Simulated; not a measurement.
# VRu: parallel and opposed starts

Aim: find out whether VRu carries moments, and which collinear order costs least.

Main program and level: unnamed code; PBE; plane-wave spin-polarised DFT, collinear, default PAW files, self-consistent single point.

## (1) Set-up

It takes space group Pm-3m (No. 221, cubic). Conventional cell: a = 2.990 Å, b = 2.990 Å, c = 2.990 Å, α = 90.00°, β = 90.00°, γ = 90.00°. Nearest to V lie 8 Ru at 2.59 Å. Nearest to Ru lie 8 V at 2.59 Å. Farther neighbours are not listed.

## (2) Start 1: ferro ++

The density is converged from the given moments; the state reached depends on that start.

All moments start parallel, the simplest order.

input.yaml reads:

```yaml
crystal:
  lattice:
    - [2.99, 0.0, 0.0]
    - [0.0, 2.99, 0.0]
    - [0.0, 0.0, 2.99]
  atoms:
    - { symbol: V, position: [0.5, 0.5, 0.5], spin: 1.5 }
    - { symbol: Ru, position: [0.0, 0.0, 0.0], spin: 1.5 }
magnetization:
  spin_polarized: true
kpoints:
  mp_grid: { grid: [12, 12, 12] }
hamiltonian:
  xc: pbe
scf:
  occupations: { method: fermi_dirac, width: 0.1 }
checkpoint:
  write: ground.run
  compress: false
  write_wavefunctions: false
  write_every: 100000
```

Started as:

```sh
$ dft run input.yaml --threads 2 --pin off --max-ram 5120MiB --backend cpu --events-out ev --progress --plain --runs-dir out
```

Numbers of over 12 decimals in the logs are rounded to 6 here.

Output:

```text
Engine: dft, aarch64-unknown-linux-gnu
Pseudopotentials: kind: paw
Pseudopotential: V, paw, valence charge 13, recommended cutoff 420 eV (normal), V.paw
Pseudopotential: Ru, paw, valence charge 16, recommended cutoff 420 eV (normal), Ru.paw
Functional definition: PBE
  parameter kappa = 0.804
  parameter beta = 0.066725
  exchange = pbe_x(kappa = kappa, mu = beta*pi^2/3)
  correlation = pbe_c(beta = beta)
Crystal: 2 atoms, lattice volume = 26.731 Å³
Basis set: ecut = 420 eV, 485 PW (Γ)
Bands: 20, of which v1, the nominal top of the filled ones, is band 15 counted from 1 (14 counted from 0)
Symmetry: 48 space group operations
Space group: Pm-3m (ITA 221), of the structure as read, at distance tolerance 3.0e-5 Å
Magnetic group: BNS 221.92 (UNI 1594), of the structure as read, at distance tolerance 3.0e-5 Å
k-points: 84 of 1728
Non-local potential: V, projectors of the file, l = 0: 3, l = 1: 2, l = 2: 3, l = 3: 1
Non-local potential: Ru, projectors of the file, l = 0: 3, l = 1: 2, l = 2: 2, l = 3: 1
PAW form: soft (Blöchl's): semilocal exchange-correlation on the pseudo side does not see the compensation charge
PAW one-centre angular grid: V, 590 points (default); XC on 64 Gauss nodes
PAW one-centre angular grid: Ru, 590 points (default); XC on 64 Gauss nodes
Initial density: superposition of atomic densities (chi_scale 0.1, normalization cell)
Starting moments: Σ|m| = 3 μB on 2 of 2 sites
Initial wavefunctions: pseudopotential atomic-orbital guess
Functional: x = pbe(κ = 0.804, μ = 0.219515), c = pbe(β = 0.066725)
SCF iter   1: F=—  HF=-8793.887032 eV  |F-HF|=—  |Δ(HF+E_count)|=         —  Δρ=1.31e-1 (↑1.31e-1 ↓5.58e-2)  dr2=4.00e0  dr2_m=1.51e0  M=0.485 μB ∫|m|=0.487 μB  β_m=0.30  ethr=3.10e-3  ⟨swp⟩=5.0  Hψ=13250  notcnv=0
Mixer restart at iter 1: flushing history
preconditioner: auto → none  [metal: Δε(μ)=0.006 eV  Ē_g=6.013 eV  σ=0.100 eV  W_gap=0.02  n_scr=6 (ndim 8)  ℏωp=25.9 eV  f_vac=0.000  D(μ)=2.22/eV (n_scr^D=26)  sad-step TF]
SCF iter   2: F=—  HF=-8792.230881 eV  |F-HF|=—  |Δ(HF+E_count)|=    1.66e0  Δρ=8.64e-2 (↑8.64e-2 ↓4.10e-2)  dr2=1.68e0  dr2_m=7.25e-1  M=0.495 μB ∫|m|=0.497 μB  β_m=0.58  ethr=3.10e-3  ⟨swp⟩=2.7  Hψ=6942  notcnv=0
SCF iter   3: F=—  HF=-8791.608367 eV  |F-HF|=—  |Δ(HF+E_count)|=   6.23e-1  Δρ=1.77e-2 (↑1.77e-2 ↓1.27e-2)  dr2=1.69e-1  dr2_m=2.44e-2  M=0.390 μB ∫|m|=0.418 μB  β_m=0.54  ethr=3.10e-3  ⟨swp⟩=2.2  Hψ=6423  notcnv=0
SCF iter   4: F=—  HF=-8791.577982 eV  |F-HF|=—  |Δ(HF+E_count)|=   3.04e-2  Δρ=9.15e-3 (↑7.74e-3 ↓9.15e-3)  dr2=6.04e-2  dr2_m=6.73e-3  M=0.392 μB ∫|m|=0.444 μB  β_m=0.51  ethr=5.81e-4  ⟨swp⟩=2.8  Hψ=7460  notcnv=0
SCF iter   5: F=—  HF=-8791.592258 eV  |F-HF|=—  |Δ(HF+E_count)|=   1.43e-2  Δρ=4.55e-3 (↑3.13e-3 ↓4.55e-3)  dr2=6.46e-3  dr2_m=2.55e-3  M=0.348 μB ∫|m|=0.400 μB  β_m=0.76  ethr=2.08e-4  ⟨swp⟩=2.1  Hψ=4487  notcnv=0
SCF iter   6: F=—  HF=-8791.595458 eV  |F-HF|=—  |Δ(HF+E_count)|=   3.20e-3  Δρ=1.88e-3 (↑1.88e-3 ↓1.78e-3)  dr2=9.87e-5  dr2_m=8.00e-4  M=0.300 μB ∫|m|=0.347 μB  β_m=0.88  ethr=2.23e-5  ⟨swp⟩=2.2  Hψ=5335  notcnv=0
SCF iter   7: F=—  HF=-8791.595773 eV  |F-HF|=—  |Δ(HF+E_count)|=   3.15e-4  Δρ=9.65e-4 (↑9.65e-4 ↓8.08e-4)  dr2=8.93e-5  dr2_m=1.74e-4  M=0.242 μB ∫|m|=0.279 μB  β_m=0.94  ethr=3.40e-7  ⟨swp⟩=2.0  Hψ=6151  notcnv=0
SCF iter   8: F=—  HF=-8791.595800 eV  |F-HF|=—  |Δ(HF+E_count)|=   2.68e-5  Δρ=4.65e-4 (↑2.62e-4 ↓4.65e-4)  dr2=2.18e-5  dr2_m=3.13e-5  M=0.186 μB ∫|m|=0.213 μB  β_m=0.97  ethr=3.08e-7  ⟨swp⟩=2.0  Hψ=5973  notcnv=0
SCF iter   9: F=—  HF=-8791.595828 eV  |F-HF|=—  |Δ(HF+E_count)|=   2.82e-5  Δρ=2.42e-4 (↑1.92e-4 ↓2.42e-4)  dr2=1.55e-5  dr2_m=9.10e-6  M=0.142 μB ∫|m|=0.162 μB  β_m=0.98  ethr=7.53e-8  ⟨swp⟩=2.2  Hψ=6047  notcnv=0
SCF iter  10: F=—  HF=-8791.595838 eV  |F-HF|=—  |Δ(HF+E_count)|=   1.00e-5  Δρ=1.10e-4 (↑9.89e-5 ↓1.10e-4)  dr2=6.69e-8  dr2_m=2.66e-6  M=0.104 μB ∫|m|=0.119 μB  β_m=0.99  ethr=5.36e-8  ⟨swp⟩=2.1  Hψ=6070  notcnv=0
SCF iter  11: F=—  HF=-8791.595843 eV  |F-HF|=—  |Δ(HF+E_count)|=   4.70e-6  Δρ=6.64e-5 (↑6.64e-5 ↓5.53e-5)  dr2=8.32e-8  dr2_m=8.92e-7  M=0.074 μB ∫|m|=0.085 μB  β_m=1.00  ethr=2.31e-10  ⟨swp⟩=3.8  Hψ=9511  notcnv=0
SCF iter  12: F=—  HF=-8791.595845 eV  |F-HF|=—  |Δ(HF+E_count)|=   2.14e-6  Δρ=3.54e-5 (↑2.85e-5 ↓3.54e-5)  dr2=2.32e-8  dr2_m=2.44e-7  M=0.048 μB ∫|m|=0.055 μB  β_m=1.00  ethr=2.31e-10  ⟨swp⟩=4.1  Hψ=9650  notcnv=0
SCF iter  13: F=—  HF=-8791.595846 eV  |F-HF|=—  |Δ(HF+E_count)|=   9.45e-7  Δρ=1.65e-5 (↑1.40e-5 ↓1.65e-5)  dr2=7.83e-9  dr2_m=5.26e-8  M=0.025 μB ∫|m|=0.028 μB  β_m=1.00  ethr=8.01e-11  ⟨swp⟩=4.0  Hψ=9928  notcnv=0
SCF iter  14: F=—  HF=-8791.595846 eV  |F-HF|=—  |Δ(HF+E_count)|=   2.68e-7  Δρ=6.75e-6 (↑4.77e-6 ↓6.75e-6)  dr2=5.08e-9  dr2_m=5.85e-9  M=0.008 μB ∫|m|=0.009 μB  β_m=1.00  ethr=2.70e-11  ⟨swp⟩=4.0  Hψ=10115  notcnv=0
SCF iter  15: F=—  HF=-8791.595846 eV  |F-HF|=—  |Δ(HF+E_count)|=   3.07e-8  Δρ=1.72e-6 (↑1.72e-6 ↓9.11e-7)  dr2=1.11e-9  dr2_m=9.58e-11  M=-0.002 μB ∫|m|=0.002 μB  β_m=1.00  ethr=1.75e-11  ⟨swp⟩=3.9  Hψ=9806  notcnv=0
SCF iter  16: F=—  HF=-8791.595846 eV  |F-HF|=—  |Δ(HF+E_count)|=   4.85e-9  Δρ=8.34e-7 (↑5.71e-7 ↓8.34e-7)  dr2=1.39e-10  dr2_m=5.98e-11  M=-0.004 μB ∫|m|=0.004 μB  β_m=0.90  ethr=3.83e-12  ⟨swp⟩=1.0  Hψ=11599  notcnv=0
SCF iter  17: F=—  HF=-8791.595846 eV  |F-HF|=—  |Δ(HF+E_count)|=   6.10e-9  Δρ=6.49e-7 (↑3.30e-7 ↓6.49e-7)  dr2=5.72e-11  dr2_m=3.59e-11  M=-0.001 μB ∫|m|=0.001 μB  β_m=0.95  ethr=1.00e-12  ⟨swp⟩=4.0  Hψ=10310  notcnv=0
SCF iter  18: F=-8791.595846 eV  HF=-8791.595846 eV  |F-HF|=1.00e-10  |Δ(HF+E_count)|=  6.26e-10  Δρ=7.96e-7 (↑7.96e-7 ↓5.22e-7)  dr2=1.97e-10  dr2_m=6.62e-12  M=-0.001 μB ∫|m|=0.001 μB  β_m=0.90  ethr=1.00e-12  ⟨swp⟩=1.0  Hψ=11675  notcnv=0
SCF iter  19: F=-8791.595846 eV  HF=-8791.595846 eV  |F-HF|=1.82e-12  |Δ(HF+E_count)|=  2.18e-11  Δρ=1.13e-7 (↑1.13e-7 ↓6.98e-8)  dr2=4.70e-12  dr2_m=1.28e-12  M=-0.001 μB ∫|m|=0.001 μB  ethr=1.00e-12  ⟨swp⟩=1.0  Hψ=8247  notcnv=0
SCF 1 converged in 19 iterations: F = -8791.595846 eV  dr2 = 4.70e-12
  greatest PAW one-centre occupation: 1.000 electrons in one spin orbital (limit 2), on the V atom at site 0 (counted from 0), in its partial waves of l = 0
at 1 of the mixer's solves, the last at iteration 17, it left a direction of its history that read negative out of its fit and stepped the other way along it
SCF converged after 19 iterations
Magnetization: -0.0007 μB (14.4997 up, 14.5003 down)
Absolute magnetization: 0.0007 μB (∫|ρ↑−ρ↓|, with the PAW one-centre terms)
Spin contamination: 0.0000 ħ² per cell (⟨S²⟩ above its minimum at these occupations)
Per-site moments (μB) at R_I (Å): [(-0.000612982, 1.068134), (3.151757448462431e-5, 1.068134)]
Free energy (F): -8791.595846 eV
Harris-Foulkes:  -8791.595846 eV  (|F-HF|=1.82e-12)
Internal energy: -8791.492488 eV  (E = F + TS)
E sigma→0 (E₀):  -8791.544167 eV
Entropy (-TS):   -0.103358 eV (-51.679 meV/atom)
Fermi energy:    21.010215 eV
--- Per-component energies (eV) ---
  E_band       = -200.998053
  E_kinetic    = 851.300514
  E_local      = -2150.470622  (includes V_loc(G=0)·N_el)
  E_nonlocal   = 296.313988
  E_hartree    = 812.800436
  E_xc         = -321.738732
  E_vxc        = -405.584872  (∫ρ·V_xc dr)
  E_paw        = -4572.736286  (= ΣΔE_a)
  E_vpaw       = -418.158009  (= ΣTr[D̂ρ^β])
  E_aug_tail   = 0.000094  (compensation charges beyond the density's cutoff)
  E_ewald      = -3706.961879
  E_smearing   = -0.103358  (= −TS)
  E_closure    = 0.000000  (closes the sum)
  Σ components = -8791.595846   (vs F -8791.595846, Δ=0.00e0)
```

Elapsed: 4.7 s, on 2 threads of Arm Neoverse V2, shared host; peak memory 0.36 GiB; 9.1 s of CPU time.

The column dr2 measures how far the density is from self-consistency, as an energy; F and HF (Harris–Foulkes) agree once it is small.

Site moment by atom:

| atom | site moment (μB) |
| --- | --- |
| V1 | -0.0006 |
| Ru2 | 0.0000 |

The run ends non-magnetic by the rule used here (no moment over 0.15 μB; the largest is 0.001).

## (3) Start 2: antiferro q=(0,1/2,1/2) +−+−

Wavevectors q are in fractions of the reciprocal vectors of the first cell as typed.

Now an order with opposed moments, at the same cutoff and smearing.

This order needs a doubled cell of 4 atoms.

input.yaml, the sections that differ from step 2:

```yaml
crystal:
  lattice:
    - [2.99, 0.0, 0.0]
    - [0.0, 5.98, 0.0]
    - [0.0, 2.99, 2.99]
  atoms:
    - { symbol: V, position: [0.5, 0.0, 0.5], spin: 1.5 }
    - { symbol: V, position: [0.5, 0.5, 0.5], spin: -1.5 }
    - { symbol: Ru, position: [0.0, 0.0, 0.0], spin: 1.5 }
    - { symbol: Ru, position: [0.0, 0.5, 0.0], spin: -1.5 }
kpoints:
  mp_grid: { grid: [12, 6, 12] }
# magnetization, hamiltonian, scf, checkpoint: as in step 2
```

Output:

```text
[...]
Crystal: 4 atoms, lattice volume = 53.462 Å³
Basis set: ecut = 420 eV, 1021 PW (Γ)
Bands: 39, of which v1, the nominal top of the filled ones, is band 29 counted from 1 (28 counted from 0)
Symmetry: 8 space group operations
[...]
k-points: 175 of 864
[...]
Starting moments: Σ|m| = 6 μB on 4 of 4 sites
Starting magnetic order: antiferromagnet; a translation exchanges its spin sublattices: spin-degenerate at every k-point
[...]
SCF iter   1: F=—  HF=-17587.919708 eV  |F-HF|=—  |Δ(HF+E_count)|=         —  Δρ=1.02e-1 (↑1.02e-1 ↓1.02e-1)  dr2=7.99e0  dr2_m=3.20e0  M=0.000 μB ∫|m|=0.905 μB  β_m=0.30  ethr=3.10e-3  ⟨swp⟩=4.6  Hψ=21748  notcnv=0
[...]
spin=Collinear: Kerker preconditioning applied to the charge; magnetization (m = ρ↑ − ρ↓) channel mixes plain (no charge-response kernel on spin).
SCF iter   2: F=—  HF=-17584.526232 eV  |F-HF|=—  |Δ(HF+E_count)|=    3.39e0  Δρ=6.91e-2 (↑6.91e-2 ↓6.91e-2)  dr2=3.36e0  dr2_m=1.55e0  M=0.000 μB ∫|m|=0.876 μB  β_m=0.59  ethr=3.10e-3  ⟨swp⟩=2.1  Hψ=12109  notcnv=0
[...]
SCF iter  13: F=-17583.191691 eV  HF=-17583.191691 eV  |F-HF|=1.82e-11  |Δ(HF+E_count)|=  1.64e-10  Δρ=1.11e-7 (↑1.11e-7 ↓1.11e-7)  dr2=1.76e-11  dr2_m=9.00e-13  M=0.000 μB ∫|m|=0.000 μB  ethr=4.10e-12  ⟨swp⟩=1.0  Hψ=16985  notcnv=0
SCF 1 converged in 13 iterations: F = -17583.191691 eV  dr2 = 1.76e-11
[...]
the search or the solves at the SCF's close seem to have found levels that the self-consistency loop had missed (the run counts 4). By its estimate they hold under 1e-12 electrons; where the run keeps them, the occupations were computed again with them
WARN: the starting moments were not kept: the SCF closed with an absolute magnetisation of 6.3e-6 μB, where they sum to 6 μB in size (4 sites). That is at most 0.1 of that sum. Measured as dr2_m measures the in/out step, that magnetisation stands 9.9e-12 eV from none, at or under the dr2_threshold of 1.0e-7 eV: it is no larger than a step whose dr2_m would equal this threshold. The system may hold no moment; this SCF [...]
SCF converged after 13 iterations
Magnetization: 0.0000 μB (29.0000 up, 29.0000 down)
Absolute magnetization: 0.0000 μB (∫|ρ↑−ρ↓|, with the PAW one-centre terms)
[...]
Per-site moments (μB) at R_I (Å): [(2.2059174062934814e-6, 1.068134), (-2.2059174062934814e-6, 1.068134), (-6.203325797754342e-7, 1.068134), (6.203325797754342e-7, 1.068134)]
Free energy (F): -17583.191691 eV
[...]
Internal energy: -17582.984975 eV  (E = F + TS)
E sigma→0 (E₀):  -17583.088333 eV
Entropy (-TS):   -0.206717 eV (-51.679 meV/atom)
Fermi energy:    21.010216 eV
[...]
--- Band table (eV; the first three rows and the last of 350) ---
  k-point 0 ↑: bands = [... 25 lower, 18.8918, 21.2242, 21.3469, 21.6719, 21.6719, 21.8430, 21.8430, 21.8963, ... 6 higher]
  k-point 1 ↑: bands = [... 25 lower, 18.9453, 20.3376, 21.2019, 21.2934, 21.5425, 21.7194, 21.8024, 22.4589, ... 6 higher]
  k-point 2 ↑: bands = [... 25 lower, 19.1018, 19.1475, 20.2726, 21.1755, 21.1759, 21.5091, 21.8532, 22.4334, ... 6 higher]
  k-point 174 ↓: bands = [... 25 lower, 17.7986, 19.3663, 19.3663, 21.2888, 21.2888, 21.6149, 21.6149, 21.6885, ... 6 higher]
```

It took 37 s on 2 threads; peak memory 0.93 GiB; 72 s of CPU time.

The site moment vanishes on all atoms.

The run ends non-magnetic by the rule used here (no moment over 0.15 μB; the largest is 0.000).

## (4) Summary of results

```
lowest state found        : non-magnetic
starts that kept a moment : 0 of 2
```

**Reading.** None of the 2 starts keeps a moment, so these runs find no magnetism at this level; orders in larger cells may still exist. The runs' energies spread over under 0.001 meV an atom.

What this leaves open: Only free energies at a smearing of 0.1 eV are compared; with states at the Fermi level the differences shift at zero width. Only 1 distinct end states were reached, which is no proof of the ground state: further patterns and wavevectors are not in the ranking. The cell is a database entry; whether it is the phase that this substance takes at low temperature was not checked, so the results belong to this structure alone.

[Logs and program files are shortened in this print: banners, set-up blocks, solver, clock and traceback lines can be left out without a mark of their own.]

[Logs are printed without paths, hosts, clocks, repeated set-up lines and the standing remarks that a program may print on its own settings, such as how far it seeks lower states.]

[Hosts, paths, dates, database ids (printed as entryN), source tags and the programs' standing remarks are cut or masked in the printed files.]

[Where a cell is said to come from a database of computed structures, the database is the Materials Project.]
